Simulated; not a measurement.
# W_Hf in HfO2 (P2_1/c), charge +2

One charge state (+2) of a substitutional impurity in HfO2 (P2_1/c), run in a cell of 96 host atoms with 1 Hf taken out and 1 W put in.

Program: an electronic-structure code. Level of theory: plane-wave PAW DFT, r2SCAN; relaxation and single points of a defect supercell at fixed charge in a uniform background. Results are calculated unless marked as measured.

### 1. Set-up

The cell holds 96 atoms: 31 Hf, 64 O and 1 W. Cell: a = 10.229 Å, b = 10.363 Å, c = 10.593 Å, α = 90.0°, β = 99.5°, γ = 90.0°. It derives from HfO2 (space group P2_1/c). Nearest the centre at fractional (0.638, 0.521, 0.604): W88 at 0.00 Å, O93 at 2.04 Å, O22 at 2.05 Å, O68 at 2.14 Å, O84 at 2.14 Å, O91 at 2.16 Å, O53 at 2.24 Å, O90 at 2.25 Å. The cell carries charge +2.

Known beforehand: the electronic dielectric constant, principal values (4.68, 5.06, 5.10), and the static one, principal values (15.30, 19.46, 21.76), computed on the host (DFPT, PBEsol, on the r2SCAN cell), and a cell off the functional's own equilibrium shifts the ionic part.

The cell's shortest repeat is 10.2 Å.

### 2. Relaxation, r2SCAN

Each atom starts 0.05 Å or so off its site in a random direction. Forces are taken at one point at (¼, ¼, ¼). The cell holds 2 electrons fewer than the neutral one, with a uniform background that keeps it neutral on the whole.

qp2.relax/input.yaml reads:

```yaml
crystal:
  lattice:
    - [10.22945049, 0.0, 0.00878192]
    - [0.0, 10.36262867, 0.0]
    - [-1.7504376, 0.0, 10.44767514]
  atoms:
    - { symbol: Hf, position: [0.13808867, 0.22908642, 0.35413071] }
    - { symbol: Hf, position: [0.36191133, 0.47908642, 0.39586929] }
[... 2 atom lines left out ...]
    - { symbol: O, position: [0.22399849, 0.37118579, 0.48921096] }
[... 5 atom lines left out ...]
    - { symbol: O, position: [0.46502867, 0.33326232, 0.32786839] }
[... 2 atom lines left out ...]
    - { symbol: Hf, position: [0.36191133, 0.47908642, 0.89586929] }
    - { symbol: Hf, position: [0.36191133, 0.27091358, 0.64586929] }
[... 6 atom lines left out ...]
    - { symbol: O, position: [0.46502867, 0.41673768, 0.57786839] }
    - { symbol: O, position: [0.46502867, 0.33326232, 0.82786839] }
[... 6 atom lines left out ...]
    - { symbol: O, position: [0.27600151, 0.62118579, 0.26078904] }
[... 4 atom lines left out ...]
    - { symbol: O, position: [0.46502867, 0.83326232, 0.32786839] }
    - { symbol: O, position: [0.03497133, 0.58326232, 0.42213161] }
[... 2 atom lines left out ...]
    - { symbol: Hf, position: [0.36191133, 0.77091358, 0.64586929] }
[... 2 atom lines left out ...]
    - { symbol: O, position: [0.27600151, 0.62118579, 0.76078904] }
    - { symbol: O, position: [0.27600151, 0.62881421, 0.51078904] }
[... 1 atom line left out ...]
    - { symbol: O, position: [0.03497133, 0.66673768, 0.67213161] }
    - { symbol: O, position: [0.46502867, 0.91673768, 0.57786839] }
    - { symbol: O, position: [0.46502867, 0.83326232, 0.82786839] }
    - { symbol: O, position: [0.03497133, 0.58326232, 0.92213161] }
    - { symbol: Hf, position: [0.63808867, 0.22908642, 0.35413071] }
    - { symbol: Hf, position: [0.86191133, 0.47908642, 0.39586929] }
[... 2 atom lines left out ...]
    - { symbol: O, position: [0.72399849, 0.37118579, 0.48921096] }
[... 2 atom lines left out ...]
    - { symbol: O, position: [0.72399849, 0.37881421, 0.23921096] }
[... 4 atom lines left out ...]
    - { symbol: Hf, position: [0.63808867, 0.22908642, 0.85413071] }
    - { symbol: Hf, position: [0.86191133, 0.47908642, 0.89586929] }
    - { symbol: Hf, position: [0.86191133, 0.27091358, 0.64586929] }
[... 1 atom line left out ...]
    - { symbol: O, position: [0.72399849, 0.37118579, 0.98921096] }
    - { symbol: O, position: [0.77600151, 0.12118579, 0.76078904] }
    - { symbol: O, position: [0.77600151, 0.12881421, 0.51078904] }
    - { symbol: O, position: [0.72399849, 0.37881421, 0.73921096] }
    - { symbol: O, position: [0.53497133, 0.16673768, 0.67213161] }
    - { symbol: O, position: [0.96502867, 0.41673768, 0.57786839] }
    - { symbol: O, position: [0.96502867, 0.33326232, 0.82786839] }
[... 1 atom line left out ...]
    - { symbol: Hf, position: [0.63808867, 0.72908642, 0.35413071] }
[... 3 atom lines left out ...]
    - { symbol: O, position: [0.72399849, 0.87118579, 0.48921096] }
    - { symbol: O, position: [0.77600151, 0.62118579, 0.26078904] }
    - { symbol: O, position: [0.77600151, 0.62881421, 0.01078904] }
[... 1 atom line left out ...]
    - { symbol: O, position: [0.53497133, 0.66673768, 0.17213161] }
[... 2 atom lines left out ...]
    - { symbol: O, position: [0.53497133, 0.58326232, 0.42213161] }
    - { symbol: Hf, position: [0.63808867, 0.72908642, 0.85413071] }
[... 1 atom line left out ...]
    - { symbol: Hf, position: [0.86191133, 0.77091358, 0.64586929] }
    - { symbol: W, position: [0.63808867, 0.52091358, 0.60413071] }
[... 1 atom line left out ...]
    - { symbol: O, position: [0.77600151, 0.62118579, 0.76078904] }
    - { symbol: O, position: [0.77600151, 0.62881421, 0.51078904] }
    - { symbol: O, position: [0.72399849, 0.87881421, 0.73921096] }
    - { symbol: O, position: [0.53497133, 0.66673768, 0.67213161] }
[... 2 atom lines left out ...]
    - { symbol: O, position: [0.53497133, 0.58326232, 0.92213161] }
  host:
    repeats: [2, 2, 2]
    atoms:
      - { symbol: Hf, position: [0.27617734, 0.45817284, 0.70826142] }
      - { symbol: Hf, position: [0.72382266, 0.95817284, 0.79173858] }
      # ... 10 more atoms of the perfect host
total_charge: 2
basis:
  ecutwfc: 500
  xc_grid: 2
hamiltonian:
  xc: r2scan
  pseudopotentials: { kind: paw, paw: { folder: soft_1 } }
kpoints:
  mp_grid: { grid: [1, 1, 1], shift: [0.25, 0.25, 0.25] }
scf:
  occupations: { method: fixed }
  max_iter: 80
output:
  forces: true
  charged_corrections:
    epsilon: [[5.04, 0.0, 0.14], [0.0, 5.06, 0.0], [0.14, 0.0, 4.74]]
    static_epsilon: [[21.35, 0.0, 1.58], [0.0, 19.46, 0.0], [1.58, 0.0, 15.71]]
    defect_position: [0.638089, 0.520914, 0.604131]
relax:
  f_tol: 0.02
  max_steps: 80
  random_displacement: { amplitude: 0.05, seed: 5359 }
checkpoint:
  write: "../qp2.relax.run"
  compress: false
  write_wavefunctions: true
  write_every: 100000
```

Run with:

```sh
> dft run input.yaml --threads 32 --pin off --max-ram 56524MiB --backend cuda --events-out ev --progress --plain --runs-dir out --max-vram 78GiB
```

Log:

```text
Engine: dft, aarch64-unknown-linux-gnu
[...]
Pseudopotential: Hf, paw, valence charge 26, recommended cutoff 500 eV (meta_gga), soft_1/Hf.paw
Pseudopotential: O, paw, valence charge 6, recommended cutoff 500 eV (meta_gga), soft_1/O.paw
Pseudopotential: W, paw, valence charge 14, recommended cutoff 500 eV (meta_gga), soft_1/W.paw
Functional definition: r2SCAN
[...]
Crystal: 96 atoms, lattice volume = 1107.655 Å³
Basis set: ecut = 500 eV, 28081 PW (Γ), exchange–correlation on 150×160×160 points (8 copies of the dense FFT grid, shifted against one another)
Bands: 722, of which v1, the nominal top of the filled ones, is band 601 counted from 1 (600 counted from 0)
[...]
k-points: 1
[...]
SCF iter   2: F=—  HF=-534758.887123 eV  |F-HF|=—  |Δ(HF+E_count)|=    3.65e1  Δρ=4.97e-2  dr2=3.63e1  dr2_τ=2.15e0  ethr=3.10e-3  ⟨swp⟩=4.0  Hψ=1413  notcnv=0  defer=118
[...]
SCF iter  12: F=-534753.006650 eV  HF=-534753.006650 eV  |F-HF|=8.76e-7  |Δ(HF+E_count)|=   4.35e-6  Δρ=1.20e-5  dr2=1.74e-6  dr2_τ=1.71e-7  ethr=8.32e-10  ⟨swp⟩=4.0  Hψ=2422  notcnv=0
SCF 1 converged in 12 iterations: F = -534753.006650 eV  dr2 = 1.74e-6
[...]
relax step   1: F+E_penalty+E_count = -534753.00664952 eV  Δ(F+E_penalty+E_count) = +0.000e0 eV  max|allowed force component| = 4.560e0 eV/Å  Δτ_max = 0.0000 Å  (12 SCF iters, dr2 threshold 1.00e-5 eV [...]
[...]
SCF 2 converged in 7 iterations: F = -534757.106403 eV  dr2 = 8.88e-5
[...]
relax step   3: F+E_penalty+E_count = -534757.56309793 eV  Δ(F+E_penalty+E_count) = -4.567e-1 eV  max|allowed force component| = 6.309e-1 eV/Å  Δτ_max = 0.0556 Å  (6 SCF iters, dr2 threshold 9.17e-5 e [...]
[...]
SCF 9 converged in 6 iterations: F = -534757.790762 eV  dr2 = 9.93e-8
[...]
SCF 11 converged in 2 iterations: F = -534757.791166 eV  dr2 = 1.62e-8
[...]
```

It took 15 s on 1 × NVIDIA GB200 with 32 threads of Arm Neoverse V2, shared host; peak memory 2.6 GiB.

The steps of the relaxation:

| step | energy less that of the first step (eV) | largest force component (eV/Å) |
| --- | --- | --- |
| 1 | 0.0000 | 4.5596 |
| 2 | -4.0998 | 1.2112 |
| 3 | -4.5564 | 0.6309 |
| 4 | -4.6977 | 0.3922 |
| 5 | -4.6783 | 0.3095 |
| 6 | -4.7824 | 0.1009 |
| 7 | -4.7842 | 0.0316 |
| 8 | -4.7844 | 0.0256 |
| 9 | -4.7841 | 0.0840 |
| 10 | -4.7845 | 0.0199 |

Relaxation steps 5, 9 were tried and not accepted.

The atoms that moved most (Å, from the sites as typed, ahead of the random displacement, the mean shift of all atoms taken out):

| atom | dx | dy | dz | length |
| --- | --- | --- | --- | --- |
| O68 | -0.069 | 0.133 | -0.128 | 0.197 |
| O22 | 0.161 | 0.049 | 0.038 | 0.173 |
| O91 | -0.104 | -0.073 | 0.113 | 0.170 |
| O93 | 0.051 | -0.122 | -0.060 | 0.145 |
| O84 | 0.055 | -0.045 | 0.094 | 0.118 |
| O5 | 0.099 | 0.006 | 0.025 | 0.102 |
| O53 | -0.047 | 0.060 | 0.011 | 0.077 |
| O90 | -0.064 | -0.018 | -0.032 | 0.074 |

The largest force component ends at 0.0199 eV/Å, within the tolerance of 0.02 eV/Å. The energy fell by 4.78 eV, counted from the randomly displaced start.

Neighbours of W88 at the end:

| atom | distance (Å) |
| --- | --- |
| O93 | 1.860 |
| O22 | 1.893 |
| O68 | 1.963 |
| O91 | 2.001 |
| O84 | 2.020 |
| O90 | 2.167 |
| O53 | 2.210 |
| Hf2 | 3.337 |

### 3. Single point

Defect states can disperse in a cell of this size, so the energy is taken again at a 2×2×2 shifted mesh, on the relaxed structure. This run also reports how far each state near the gap is spread.

The sampling is now a 2×2×2 shifted mesh.

qp2.point/input.yaml reads:

```yaml
crystal:
  checkpoint: "../qp2.relax.run"
  host: checkpoint
total_charge: 2
basis:
  ecutwfc: 500
  xc_grid: 2
hamiltonian:
  xc: r2scan
  pseudopotentials: { kind: paw, paw: { folder: soft_1 } }
kpoints:
  mp_grid: { grid: [2, 2, 2], shift: [0.5, 0.5, 0.5] }
scf:
  occupations: { method: fermi_dirac, width: 0.01 }
  max_iter: 80
output:
  forces: true
  eigenvalues: true
  charged_corrections:
    epsilon: [[5.04, 0.0, 0.14], [0.0, 5.06, 0.0], [0.14, 0.0, 4.74]]
    static_epsilon: [[21.35, 0.0, 1.58], [0.0, 19.46, 0.0], [1.58, 0.0, 15.71]]
    defect_position: [0.638089, 0.520914, 0.604131]
  eigenstates: { localisation: true }
  populations: true
  band_densities: [{ bands: [v1, v1] }, { bands: [c1, c1] }]
  write_density: true
  write_potential: true
  volumetric_format: npy
checkpoint:
  read: "../qp2.relax.run"
  write: "../qp2.point.run"
  compress: false
  write_wavefunctions: false
  write_every: 100000
```

Log:

```text
crystal.checkpoint: the structure is that of <dir>, a `relax` run, at its step 10: its result, under r2scan at a charge of 2 e; 96 atoms read, 0 with a starting moment; crystal.structure_sha256 for th [...]
[...]
Crystal: 96 atoms, lattice volume = 1107.655 Å³
Basis set: ecut = 500 eV, 28081 PW (Γ), exchange–correlation on 150×160×160 points (8 copies of the dense FFT grid, shifted against one another)
Bands: 722, of which v1, the nominal top of the filled ones, is band 601 counted from 1 (600 counted from 0)
[...]
SCF iter   2: F=—  HF=-534757.781587 eV  |F-HF|=—  |Δ(HF+E_count)|=   6.94e-3  Δρ=2.16e-5  dr2=3.01e-6  dr2_τ=2.93e-7  ethr=1.27e-9  ⟨swp⟩=2.0  Hψ=5156  notcnv=0
[...]
SCF iter   4: F=-534757.781586 eV  HF=-534757.781586 eV  |F-HF|=1.48e-8  |Δ(HF+E_count)|=   1.56e-8  Δρ=2.22e-6  dr2=4.47e-8  dr2_τ=4.90e-9  ethr=8.32e-12  ⟨swp⟩=11.0  Hψ=31616  notcnv=0
SCF 1 converged in 4 iterations: F = -534757.781586 eV  dr2 = 4.47e-8
[...]
SCF converged after 4 iterations
[...]
--- Löwdin populations: 96 sites ---
[...]
spilling = 0.002719 (of n_electrons = 1202.000000)
--- Band densities, each state counted as filled ---
[...]
```

It took 7.8 s on 1 × NVIDIA GB200 with 32 threads; peak memory 3.8 GiB; 72 s of CPU time.

Reading the cycles: dr2 is the Hartree energy of the density residual (eV), the measure of convergence; HF is the Harris–Foulkes estimate of the energy, which meets the free energy F at convergence.

Under r2SCAN at a 2×2×2 shifted mesh the largest force component on this structure is 0.02 eV/Å.

From eigenstates.tsv, first k-point; energies on the run's zero. The participation number counts the atoms that a state is spread over, of 96; bands count from 0.

| spin | band | energy (eV) | occupation | participation | largest share on | share |
| --- | --- | --- | --- | --- | --- | --- |
| both | 595 | 12.080 | 2.00 | 34.9 | O60 | 0.06 |
| both | 596 | 12.100 | 2.00 | 39.9 | O59 | 0.06 |
| both | 597 | 12.174 | 2.00 | 57.3 | O60 | 0.03 |
| both | 598 | 12.216 | 2.00 | 33.6 | O9 | 0.06 |
| both | 599 | 12.378 | 2.00 | 18.9 | O57 | 0.09 |
| both | 600 | 12.469 | 2.00 | 20.7 | O82 | 0.06 |
| both | 601 | 15.302 | 0.00 | 2.9 | W88 | 0.57 |
| both | 602 | 15.641 | 0.00 | 3.1 | W88 | 0.55 |
| both | 603 | 16.776 | 0.00 | 3.9 | W88 | 0.49 |
| both | 604 | 17.356 | 0.00 | 65.6 | Hf49 | 0.03 |
| both | 605 | 17.422 | 0.00 | 65.7 | Hf37 | 0.03 |

Under r2SCAN at the first k-point of a 2×2×2 shifted mesh, the highest filled state is spread over 21 of 96 atoms, and the lowest empty one, 2.83 eV above it, is spread over 3 of 96 atoms.

From the caveats of place-levels on the r2SCAN run of this state at a 2×2×2 shifted mesh, each cut to its opening words:

- charge +2: it parts from the run that its charge is read beside by 2 carriers, of which the mean alone is read, by its potential at epsilon [[5.04, 0, 0.14], [0, 5.06, [...]
- charge +2: its displacements don't fall off away from the defect: farther atoms stand 0.016 Å off the host's places

### 4. What came out

```
charge                                                                 : +2
total moment                                                           : none, the run has no spin polarisation
energy gained in the first finished relaxation of this state as set up : 4.78 eV, from the randomly displaced start
largest displacement from the ideal sites                              : 0.20 Å
neighbours of W88                                                      : O 1.86, O 1.89, O 1.96, O 2.00, O 2.02, O 2.17, O 2.21 Å
correction by place-levels, image charge and alignment (r2SCAN)        : 0.23 eV
move of W88 off its site                                               : 0.04 Å
highest filled state at the first k-point                              : spread over 21 of 96 atoms
lowest empty state at the first k-point                                : 2.83 eV above it, spread over 3 of 96 atoms
```

**Reading.** At charge +2 the cell relaxes by 4.78 eV from its start (a figure that depends in part on that start) in its first finished relaxation; after the last one (r2SCAN) atoms stand up to 0.20 Å from the ideal sites; at the first k-point the highest filled state is spread over 21 of 96 atoms and the lowest empty one lies 2.83 eV above it. place-levels (r2SCAN) holds charge +2 at 0 μB, and puts (+2/+1) at 2.26 eV above the valence top, with a gap of 4.60 eV. The energy fell by 4.785 eV from the randomly displaced start; against the sites as typed, O68 ends farthest off, by 0.20 Å, once the mean shift is taken out. Against a neutral run at the same places, place-levels reads the difference in charge as narrow (1.75 Å where it is widest against the cell, wide from 1.79 Å); the carrier so read can be that of either run. What this leaves open: r2SCAN makes the gap too small and tends to spread out bound carriers; spin–orbit coupling, which can matter with heavy atoms, is left out.

[Logs are printed without paths, hosts, clocks, repeated set-up lines and the standing remarks that a program may print on its own settings, such as how far it seeks lower states.]

[Hosts, paths, dates, database ids (printed as entryN), source tags and the programs' standing remarks are cut or masked in the printed files.]

[A defect's name tells the site on which it was built; relaxed atoms can leave that site.]

[For some hosts the program warned that the k-mesh of the response run may be too coarse for force constants and the static dielectric constant; such warnings are not shown here.]
